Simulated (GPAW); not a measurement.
# How the form of the self-energy moves the gap of Mg2Si (Fm-3m)

How much does the gap of Mg2Si (Fm-3m) depend on the approximation to the self-energy?

Calculated with GPAW 26.7.0; PBE and many-body steps on it, plane waves.

Most raw output is cut from this account.

**1. The starting structure**

Symmetry: Fm-3m, No. 225, cubic system. The conventional cell has a = 6.350 Å, b = 6.350 Å, c = 6.350 Å, α = 90.00°, β = 90.00°, γ = 90.00°. Nearest to Mg lie 4 Si at 2.75 Å. Nearest to Si lie 8 Mg at 2.75 Å. Farther neighbours are not listed.

Coordinates:

```
Mg Si
1.0
     0.00000    3.17500    3.17500
     3.17500    0.00000    3.17500
     3.17500    3.17500    0.00000
Mg Si
2 1
Direct
  0.25000 0.25000 0.25000
  0.75000 0.75000 0.75000
  0.00000 0.00000 0.00000
```

The cell and positions come from the Crystallography Open Database and are kept as given unless a step says otherwise.

**2. Empty states on the mesh, 4×4×4 mesh, 277 bands**

This step: GPAW 26.7.0; DFT, PBE, plane waves, PAW.

The sums over transitions need many empty states on a uniform mesh; this step solves for them.

File run.py:

```python
import json
import numpy as np
from gpaw.mpi import world
from gpaw import GPAW

calc = GPAW('gs.gpw').fixed_density(kpts={'size': (4, 4, 4), 'gamma': True},
    parallel={'domain': 1, 'band': 1},
    txt='nscf.txt')
calc.diagonalize_full_hamiltonian(nbands=277)
calc.write('full.gpw', mode='all')
res = {}
kpts = calc.get_ibz_k_points()
res['kpts'] = kpts
res['eigenvalues'] = [calc.get_eigenvalues(kpt=k) for k in range(len(kpts))]
res['n_electrons'] = calc.get_number_of_electrons()

if world.rank == 0:
    with open('result.json', 'w') as f:
        json.dump(res, f, default=lambda x: x.tolist())
```

The run is started by

```
$ mpirun -n 8 gpaw python run.py
```

The job ended after 8.8 s (8 MPI ranks of Intel Xeon Platinum 8259CL at 2.50GHz (Skylake/Cascade Lake), shared host; peak memory 2.3 GiB; 68 s of CPU time).

Numbers from this step:

* gap: 0.2040 eV
* k of the valence top: 0, 0, 0
* k of the conduction bottom: 0.5, 0.5, 0
* least direct gap: 1.883 eV
* k points computed: 8
* lowest point of the top converged band, above the valence top: 138.2261 eV

On this mesh the gap is 0.204 eV.

**3. G0W0, Godby-Needs plasmon pole**

G0W0 replaces the xc potential by the self-energy, built once from these orbitals. Only a window of levels is corrected, while the sums run over the empty bands that the input names.

This step: G0W0 with a vertex from the rALDA kernel on PBE, plane waves, PAW.

File run.py:

```python
import json
import numpy as np
from gpaw.mpi import world
from gpaw.response.g0w0 import G0W0

gw = G0W0('full.gpw',
    filename='gw',
    kpts=[0, 5],
    bands=(10, 14),
    ecut=150,
    nbands=267,
    integrate_gamma='WS',
    ppa=True,
    xc='rALDA',
    fxc_mode=None,
    fxc_modes=['GWP', 'GWS', 'GWG'],
    do_GW_too=True)
gw.calculate()
res = {mode: {k: v for k, v in r.items() if k != 'sigma_eskwn'}
       for mode, r in gw.all_results.items()}

if world.rank == 0:
    with open('result.json', 'w') as f:
        json.dump(res, f, default=lambda x: x.tolist())
```

The run is started by

```
$ mpirun -n 8 gpaw python run.py
```

Wall time 9.3 min (8 MPI ranks); peak memory 9.7 GiB.

This step gave:

* gap with the vertex in the polarisability: 0.5634 eV
* gap with the vertex in the self-energy: 0.6443 eV
* gap with the vertex in both: 0.6046 eV
* G0W0 gap on the points computed: 0.6013 eV
* least direct G0W0 gap on the computed points: 2.408 eV
* Z at the valence top: 0.7567
* Z at the conduction bottom: 0.7789
* starting gap on the mesh: 0.2040 eV
* k of the valence top: 0, 0, 0
* k of the conduction bottom: 0.5, 0.5, 0

The gap on the mesh goes from 0.20 eV to 0.60 eV, a correction of +0.40 eV.

**4. G0W0 with rALDA vertex**

run.py: that of step 3 with these lines changed.

```diff
@@ -9,4 +9,4 @@
     bands=(10, 14),
-    ecut=150,
-    nbands=267,
+    ecut=90,
+    nbands=124,
     integrate_gamma='WS',
@@ -14,5 +14,3 @@
     xc='rALDA',
-    fxc_mode=None,
-    fxc_modes=['GWP', 'GWS', 'GWG'],
-    do_GW_too=True)
+    fxc_mode='GWG')
 gw.calculate()
```

The run is started by

```
$ mpirun -n 8 gpaw python run.py
```

It took 1.7 min on 8 MPI ranks; peak memory 5.2 GiB; 14 min of CPU time.

Numbers from this step:

```yaml
quasiparticle_gap_on_the_points_computed: 0.5918 eV
least_direct_quasiparticle_gap_on_the_computed_points: 2.392 eV
z_at_the_valence_top: 0.7665
z_at_the_conduction_bottom: 0.7924
starting_gap_on_the_mesh: 0.2040 eV
k_of_the_valence_top: 0, 0, 0
k_of_the_conduction_bottom: 0.5, 0.5, 0
```

Against G0W0 in GPAW (4×4×4 mesh, 267 bands, screening to 150 eV, Godby-Needs plasmon pole), the gap moves by −0.010 eV.

**5. The runs together**

Times are wall times on 8 MPI ranks of Intel Xeon Platinum 8259CL at 2.50GHz (Skylake/Cascade Lake), shared host, good to a factor of about two.

| run | mesh | bands | screening cutoff (eV) | DFT gap (eV) | gap on the mesh (eV) | direct (eV) | time |
| --- | --- | --- | --- | --- | --- | --- | --- |
| G0W0, Godby-Needs plasmon pole | 4×4×4 | 267 | 150 | 0.204 | 0.601 | 2.408 | 9.3 min |
| G0W0 with rALDA vertex | 4×4×4 | 124 | 90 | 0.204 | 0.592 | 2.392 | 1.7 min |

**6. Outcome**

| Item | Value |
| --- | --- |
| G0W0, Godby-Needs plasmon pole | 0.601 eV |
| G0W0 with rALDA vertex | 0.592 eV |
| known limits | not at the basis limit; coarse k mesh |

**Reading.** G0W0 with rALDA vertex: −0.010 eV against G0W0, Godby-Needs plasmon pole, at other bands or cutoff, so not like for like. With the rALDA kernel as a vertex the gap is 0.56 eV (in the polarisability), 0.64 eV (in the self-energy) and 0.60 eV (in both), against 0.60 eV without. Bands and cutoff are finite, so the gap is not at the basis limit. The miss can reach some tenths of an eV and take either sign; the mesh is an error of its own. These stock PAW sets were not made for GW. In the G0W0 runs levels were corrected at 2 k points alone, so a gap called «on the mesh» is the least over those, and an edge elsewhere would be missed. The 4×4×4 mesh is coarse for this cell, which bears on the long-range parts of exchange and screening.

[Paths, hosts, dates, memory and timing lines, banners, echoed tables and standing remarks are left out of the program output.]

[Logs are printed without paths, hosts, clocks, repeated set-up lines and the standing remarks that a program may print on its own settings, such as how far it seeks lower states.]

[Runs of the session that timed out or met a known fault of the program may be left out.]

[Hosts, paths, dates, database ids (printed as entryN), source tags and the programs' standing remarks are cut or masked in the printed files.]
